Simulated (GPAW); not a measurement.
# RbBr (Fm-3m): one start, several treatments of the self-energy

How much does the gap of RbBr (Fm-3m) depend on the approximation to the self-energy?

Main program and level: GPAW 26.7.0; PBE and many-body steps on it, plane waves.

The database entry behind the starting cell differs from later determinations by our own check (about 0.5 % short), so it need not match the best structure at ambient conditions.

### 1. The structure

It takes space group Fm-3m (No. 225, cubic). Conventional cell: a = 6.854 Å, b = 6.854 Å, c = 6.854 Å, α = 90.00°, β = 90.00°, γ = 90.00°. Rb has 6 Br at 3.43 Å nearest. Nearest to Br lie 6 Rb at 3.43 Å. Farther neighbours and most contacts between anions are not listed.

Coordinates:

```cif
data_structure
_symmetry_space_group_name_H-M 'P 1'
_symmetry_Int_Tables_number 1
_cell_length_a 4.8465
_cell_length_b 4.8465
_cell_length_c 4.8465
_cell_angle_alpha 60.000
_cell_angle_beta 60.000
_cell_angle_gamma 60.000
_cell_volume 80.50
loop_
_atom_site_label
_atom_site_type_symbol
_atom_site_fract_x
_atom_site_fract_y
_atom_site_fract_z
_atom_site_occupancy
Rb1 Rb 0.00000 0.00000 0.00000 1
Br2 Br 0.50000 0.50000 0.50000 1
```

The cell and positions come from the Crystallography Open Database and are kept as given unless a step says otherwise.

### 2. Empty states on the mesh, 4×4×4 mesh, 433 bands

This step: GPAW 26.7.0; DFT, PBE, plane waves, PAW.

The sums over transitions need many empty states on a uniform mesh; this step solves for them.

run.py

```python
import json
import numpy as np
from gpaw.mpi import world
from gpaw import GPAW

calc = GPAW('gs.gpw').fixed_density(kpts={'size': (4, 4, 4), 'gamma': True},
    parallel={'domain': 1, 'band': 1},
    txt='nscf.txt')
calc.diagonalize_full_hamiltonian(nbands=433)
calc.write('full.gpw', mode='all')
res = {}
kpts = calc.get_ibz_k_points()
res['kpts'] = kpts
res['eigenvalues'] = [calc.get_eigenvalues(kpt=k) for k in range(len(kpts))]
res['n_electrons'] = calc.get_number_of_electrons()

if world.rank == 0:
    with open('result.json', 'w') as f:
        json.dump(res, f, default=lambda x: x.tolist())
```

On the command line:

```
mpirun -n 4 gpaw python run.py
```

Numbers of over 12 decimals in the logs are rounded to 6 here.

Log:

```text
Diagonalizing LCAO Hamiltonian
Converting LCAO to pw mode
convergence criteria:
- Maximum integral of absolute [eigenst]ate change: 4e-08 eV^2 / valence electron
maximum number of iterations: 100

SCF iterations
|iter     |     time |      energy | eigst |  dens |
|iter:   1|  |             | +1.56 |       |
|iter:   2|  |             | +0.38 |       |
|iter:   3|  |             | -0.51 |       |
[...]
|iter:  14|  |             | -6.93 |       |
|iter:  15|  |             | -7.34 |       |
|iter:  16|  |             | -7.68c|       |
SCF steps: 16
  __  _  _
 | _ |_)|_||  |
 |__||  | ||/\| - 26.7.0

Input parameters:
  mode=PW(ecut=450.000000),
  convergence={'density': 1e-06, 'bands': -3},
  gpts=array([24, 24, 24]),
  kpts=MonkhorstPack(size=(4, 4, 4), gamma=True),
  maxiter=100,
  nbands=15,
  occupations=Occupations(name='fermi-dirac', width=0.001, fixmagmom=False),
  parallel={'domain': 1, 'band': 1},
  xc=XC(name='PBE')
Matrix size: 1807x1807
# Writing to full.gpw (mode='all')
  [... matrices ...]

timing:  # [seconds]
  Total: 14.249  # ━━━━━━━━━━━━━━━━━━━━━━━━━━━━━━━━━━━━━━━━━━━━━━━━━━━━━━━━━━
```

The job ended after 19 s (4 MPI ranks of Arm Neoverse V1, shared host; peak memory 1.6 GiB).

This step gave:

```
gap                                                           : 4.368 eV
k of the valence top                                          : 0, 0, 0
k of the conduction bottom                                    : 0, 0, 0
least direct gap                                              : 4.368 eV
k points computed                                             : 8
lowest point of the top converged band, above the valence top : 169.3262 eV
```

On this mesh the gap is 4.368 eV.

### 3. G0W0, Godby-Needs plasmon pole

G0W0 replaces the xc potential by the self-energy, built once from these orbitals. Only a window of levels is corrected, while the sums run over the empty bands that the input names.

This step: G0W0 with a vertex from the rALDA kernel on PBE, plane waves, PAW.

run.py

```python
import json
import numpy as np
from gpaw.mpi import world
from gpaw.response.g0w0 import G0W0

gw = G0W0('full.gpw',
    filename='gw',
    kpts=[0],
    bands=(6, 10),
    ecut=175,
    nbands=423,
    integrate_gamma='WS',
    ppa=True,
    xc='rALDA',
    fxc_mode=None,
    fxc_modes=['GWP', 'GWS', 'GWG'],
    do_GW_too=True)
gw.calculate()
res = {mode: {k: v for k, v in r.items() if k != 'sigma_eskwn'}
       for mode, r in gw.all_results.items()}

if world.rank == 0:
    with open('result.json', 'w') as f:
        json.dump(res, f, default=lambda x: x.tolist())
```

On the command line:

```
mpirun -n 4 gpaw python run.py
```

Log:

```text
Using integrator: PointIntegrator
FrequencyGridDescriptor(from 0.000+0.000j to 0.000+27.211j eV, 2 points)
Nonperiodic BCs:  [False False False]
Using integrator: PointIntegrator
FrequencyGridDescriptor(from 0.000+0.000j to 0.000+27.211j eV, 2 points)
Nonperiodic BCs:  [False False False]
  ___  _ _ _
 |   || | | |
 | | || | | |
 |__ ||_____|
 |___|

BZ k-points: Symmetries present (total): 48

  [... matrices ...]
64 k-points: 4 x 4 x 4 Monkhorst-Pack grid + [1/8,1/8,1/8]
8 k-points in the irreducible part of the Brillouin zone
       k-points in crystal coordinates                weights
   0:     0.00000000    0.00000000    0.00000000          1/64
   1:     0.25000000    0.25000000    0.00000000          6/64
   2:     0.25000000    0.25000000    0.25000000          8/64
   3:     0.50000000    0.25000000   -0.25000000          6/64
   4:     0.50000000    0.25000000    0.25000000         12/64
   5:     0.50000000    0.50000000    0.00000000          3/64
   6:     0.50000000    0.50000000    0.25000000         24/64
   7:     0.50000000    0.50000000    0.50000000          4/64

Distributing spins, k-points and bands (1 x 1 x 4) over 4 processes
Number of blocks: 1

Quasi particle states:
k-points (IBZ indices): [0]
Band range: (6, 10)
  [... matrices ...]
Computational parameters:
Plane wave cut-off: 175 eV
Number of bands: 423
Coulomb cutoff: None
Broadening: 0.1 eV

fxc modes: GW, GWG, GWP, GWS
Kernel: rALDA
Using Godby-Needs plasmon-pole approximation:
  Fitting energy: i*E0, E0 = 1.000 Hartree
Summing all q:

Calculating screened Coulomb potential
No Coulomb truncation
FrequencyGridDescriptor(from 0.000+0.000j to 0.000+27.211j eV, 2 points)
Removing empty qpoint cache files...

Calculating chi0 body with:
    Ground state adapter containing:
    Number of spins: 1
    Number of kpoints: 64
    Number of irreducible kpoints: 8
    Number of completely occupied states: 8
    Number of partially occupied states: 8
    Occupied states memory: 1.6875 M / cpu

    Linear response parametrization:
    q_c: [0.0, 0.0, 0.0]
    Number of frequency points: 2
    Planewave cutoff: 175.0
    Number of bands: 423
    Number of planewaves: 411
    Broadening (eta): 1e-06
    comm.size: 4
    kncomm.size: 4
    blockcomm.size: 1

    Memory estimate of potentially large arrays:
        chi0_wGG: 5.155060 M / cpu
Integrating chi0 body.

Symmetries of q_c:
    Direct symmetries (Uq -> q): 48
    Indirect symmetries (TUq -> q): 0
In total 48 allowed symmetries.

  [... matrices ...]
8 groups of equivalent kpoints. 87.5% reduction.

Integral kind: response function
Integrating chi0 head and wings.

Symmetries of q_c:
    Direct symmetries (Uq -> q): 48
    Indirect symmetries (TUq -> q): 0
In total 48 allowed symmetries.

  [... matrices ...]
8 groups of equivalent kpoints. 87.5% reduction.

Integral kind: response function wings
Calculating rALDA kernel at 175.0 eV cutoff
q point 0 complete
q point 1 complete
q point 2 complete
q point 3 complete
q point 4 complete
q point 5 complete
q point 6 complete
q point 7 complete

Calculating chi0 body with:
    Ground state adapter containing:
    Number of spins: 1
    Number of kpoints: 64
[... the further q-points ...]

Results:
f:      Occupation numbers
eps:     KS-eigenvalues [eV]
vxc:     KS vxc [eV]
exx:     Exact exchange [eV]
sigma:   Self-energies [eV]
dsigma:  Self-energy derivatives
Z:       Renormalization factors
qp:      QP-energies [eV]

k-point 0 (0): (0.000, 0.000, 0.000)                GWP
band       f     eps     vxc     exx   sigma  dsigma       Z      qp
                                                                  GWP
   6   1.000  -0.082 -15.451 -19.335   1.448  -0.236   0.809  -2.055
   7   1.000  -0.082 -15.451 -19.335   1.448  -0.236   0.809  -2.055
   8   0.000   4.286  -7.670  -4.190  -3.074  -0.155   0.866   4.637
   9   0.000   7.203  -7.950  -3.803  -3.204  -0.158   0.864   8.017
                                                                  GWS
   6   1.000  -0.082 -15.451 -19.335   1.924  -0.195   0.837  -1.723
   7   1.000  -0.082 -15.451 -19.335   1.924  -0.195   0.837  -1.723
[...]
GWG
[...]
GW
[...]
7   1.000  -0.082 -15.451 -19.335   1.431  -0.219   0.820  -2.094
   8   0.000   4.286  -7.670  -4.190  -2.887  -0.142   0.875   4.805
   9   0.000   7.203  -7.950  -3.803  -3.014  -0.146   0.872   8.191
```

Wall time 19 min (4 MPI ranks); peak memory 6.1 GiB.

This step gave:

```
gap with the vertex in the polarisability    : 6.692 eV
gap with the vertex in the self-energy       : 7.060 eV
gap with the vertex in both                  : 6.882 eV
G0W0 gap on the points computed              : 6.899 eV
least direct G0W0 gap on the computed points : 6.899 eV
Z at the valence top                         : 0.8201
Z at the conduction bottom                   : 0.8753
starting gap on the mesh                     : 4.368 eV
k of the valence top                         : 0, 0, 0
k of the conduction bottom                   : 0, 0, 0
```

The gap on the mesh goes from 4.37 eV to 6.90 eV, a correction of +2.53 eV.

### 4. G0W0 with rALDA vertex

run.py, as its differences from that of step 3:

```diff
@@ -9,4 +9,4 @@
     bands=(6, 10),
-    ecut=175,
-    nbands=423,
+    ecut=105,
+    nbands=196,
     integrate_gamma='WS',
@@ -14,5 +14,3 @@
     xc='rALDA',
-    fxc_mode=None,
-    fxc_modes=['GWP', 'GWS', 'GWG'],
-    do_GW_too=True)
+    fxc_mode='GWG')
 gw.calculate()
```

On the command line:

```
mpirun -n 4 gpaw python run.py
```

Log:

```text
Using integrator: PointIntegrator
FrequencyGridDescriptor(from 0.000+0.000j to 0.000+27.211j eV, 2 points)
Nonperiodic BCs:  [False False False]
Using integrator: PointIntegrator
FrequencyGridDescriptor(from 0.000+0.000j to 0.000+27.211j eV, 2 points)
Nonperiodic BCs:  [False False False]
  ___  _ _ _
 |   || | | |
 | | || | | |
 |__ ||_____|
 |___|

BZ k-points: Symmetries present (total): 48

  [... matrices ...]
64 k-points: 4 x 4 x 4 Monkhorst-Pack grid + [1/8,1/8,1/8]
8 k-points in the irreducible part of the Brillouin zone
       k-points in crystal coordinates                weights
   0:     0.00000000    0.00000000    0.00000000          1/64
   1:     0.25000000    0.25000000    0.00000000          6/64
   2:     0.25000000    0.25000000    0.25000000          8/64
[...]
6:     0.50000000    0.50000000    0.25000000         24/64
   7:     0.50000000    0.50000000    0.50000000          4/64

Distributing spins, k-points and bands (1 x 1 x 4) over 4 processes
Number of blocks: 1

Quasi particle states:
k-points (IBZ indices): [0]
Band range: (6, 10)
  [... matrices ...]
Computational parameters:
Plane wave cut-off: 105 eV
Number of bands: 196
Coulomb cutoff: None
Broadening: 0.1 eV

fxc modes: GWG
Kernel: rALDA
Using Godby-Needs plasmon-pole approximation:
  Fitting energy: i*E0, E0 = 1.000 Hartree
Summing all q:

Calculating screened Coulomb potential
No Coulomb truncation
FrequencyGridDescriptor(from 0.000+0.000j to 0.000+27.211j eV, 2 points)
Removing empty qpoint cache files...

Calculating chi0 body with:
    Ground state adapter containing:
    Number of spins: 1
    Number of kpoints: 64
    Number of irreducible kpoints: 8
    Number of completely occupied states: 8
    Number of partially occupied states: 8
    Occupied states memory: 1.6875 M / cpu

    Linear response parametrization:
    q_c: [0.0, 0.0, 0.0]
    Number of frequency points: 2
    Planewave cutoff: 105.0
    Number of bands: 196
    Number of planewaves: 181
    Broadening (eta): 1e-06
    comm.size: 4
    kncomm.size: 4
    blockcomm.size: 1

    Memory estimate of potentially large arrays:
        chi0_wGG: 0.999786 M / cpu
Integrating chi0 body.

Symmetries of q_c:
    Direct symmetries (Uq -> q): 48
    Indirect symmetries (TUq -> q): 0
In total 48 allowed symmetries.

  [... matrices ...]
8 groups of equivalent kpoints. 87.5% reduction.

Integral kind: response function
Integrating chi0 head and wings.

Symmetries of q_c:
    Direct symmetries (Uq -> q): 48
    Indirect symmetries (TUq -> q): 0
In total 48 allowed symmetries.

  [... matrices ...]
8 groups of equivalent kpoints. 87.5% reduction.

Integral kind: response function wings
Calculating rALDA kernel at 105.0 eV cutoff
q point 0 complete
q point 1 complete
q point 2 complete
[...]
q point 6 complete
q point 7 complete

Calculating chi0 body with:
    Ground state adapter containing:
    Number of spins: 1
    Number of kpoints: 64
[... the further q-points ...]

Results:
f:      Occupation numbers
eps:     KS-eigenvalues [eV]
vxc:     KS vxc [eV]
exx:     Exact exchange [eV]
sigma:   Self-energies [eV]
dsigma:  Self-energy derivatives
Z:       Renormalization factors
qp:      QP-energies [eV]

k-point 0 (0): (0.000, 0.000, 0.000)                GWG
band       f     eps     vxc     exx   sigma  dsigma       Z      qp
                                                                  GWG
   6   1.000  -0.082 -15.451 -19.335   2.076  -0.202   0.832  -1.587
   7   1.000  -0.082 -15.451 -19.335   2.076  -0.202   0.832  -1.587
   8   0.000   4.286  -7.670  -4.190  -2.397  -0.127   0.887   5.247
   9   0.000   7.203  -7.950  -3.803  -2.510  -0.135   0.881   8.645
```

The job ended after 2.9 min (4 MPI ranks; peak memory 3.6 GiB).

This step gave:

```yaml
quasiparticle_gap_on_the_points_computed: 6.834 eV
least_direct_quasiparticle_gap_on_the_computed_points: 6.834 eV
z_at_the_valence_top: 0.8319
z_at_the_conduction_bottom: 0.8875
starting_gap_on_the_mesh: 4.368 eV
k_of_the_valence_top: 0, 0, 0
k_of_the_conduction_bottom: 0, 0, 0
```

Against G0W0 in GPAW (4×4×4 mesh, 423 bands, screening to 175 eV, Godby-Needs plasmon pole), the gap moves by −0.065 eV.

### 5. The runs together

Times are wall times on 4 MPI ranks of Arm Neoverse V1, shared host, good to a factor of about two.

```
                           run   mesh  bands  screening cutoff (eV)  DFT gap (eV)  gap on the mesh (eV)  direct (eV)     time
G0W0, Godby-Needs plasmon pole  4×4×4    423                    175         4.368                 6.899        6.899   19 min
        G0W0 with rALDA vertex  4×4×4    196                    105         4.368                 6.834        6.834  2.9 min
```

### 6. Results

```
G0W0, Godby-Needs plasmon pole : 6.899 eV
G0W0 with rALDA vertex         : 6.834 eV
known limits                   : not at the basis limit; no spin-orbit coupling
```

What this shows: G0W0 with rALDA vertex: −0.065 eV against G0W0, Godby-Needs plasmon pole, at other bands or cutoff, so not like for like. With the rALDA kernel as a vertex the gap is 6.69 eV (in the polarisability), 7.06 eV (in the self-energy) and 6.88 eV (in both), against 6.90 eV without. Bands and cutoff are finite, so the gap is not at the basis limit. The miss can reach some tenths of an eV and take either sign; the mesh is an error of its own. These stock PAW sets were not made for GW; the filled d or f shell of Br lies in the frozen core, which bears on start and correction. In the G0W0 runs levels were corrected at 1 k point alone, so a gap called «on the mesh» is the least over those, and an edge elsewhere would be missed. The many-body steps are scalar-relativistic: spin-orbit coupling is not in them.

[Paths, hosts, dates, memory and timing lines, banners, echoed tables and standing remarks are left out of the program output.]

[Logs are printed without paths, hosts, clocks, repeated set-up lines and the standing remarks that a program may print on its own settings, such as how far it seeks lower states.]

[Runs of the session that timed out or met a known fault of the program may be left out.]

[Hosts, paths, dates, database ids (printed as entryN), source tags and the programs' standing remarks are cut or masked in the printed files.]
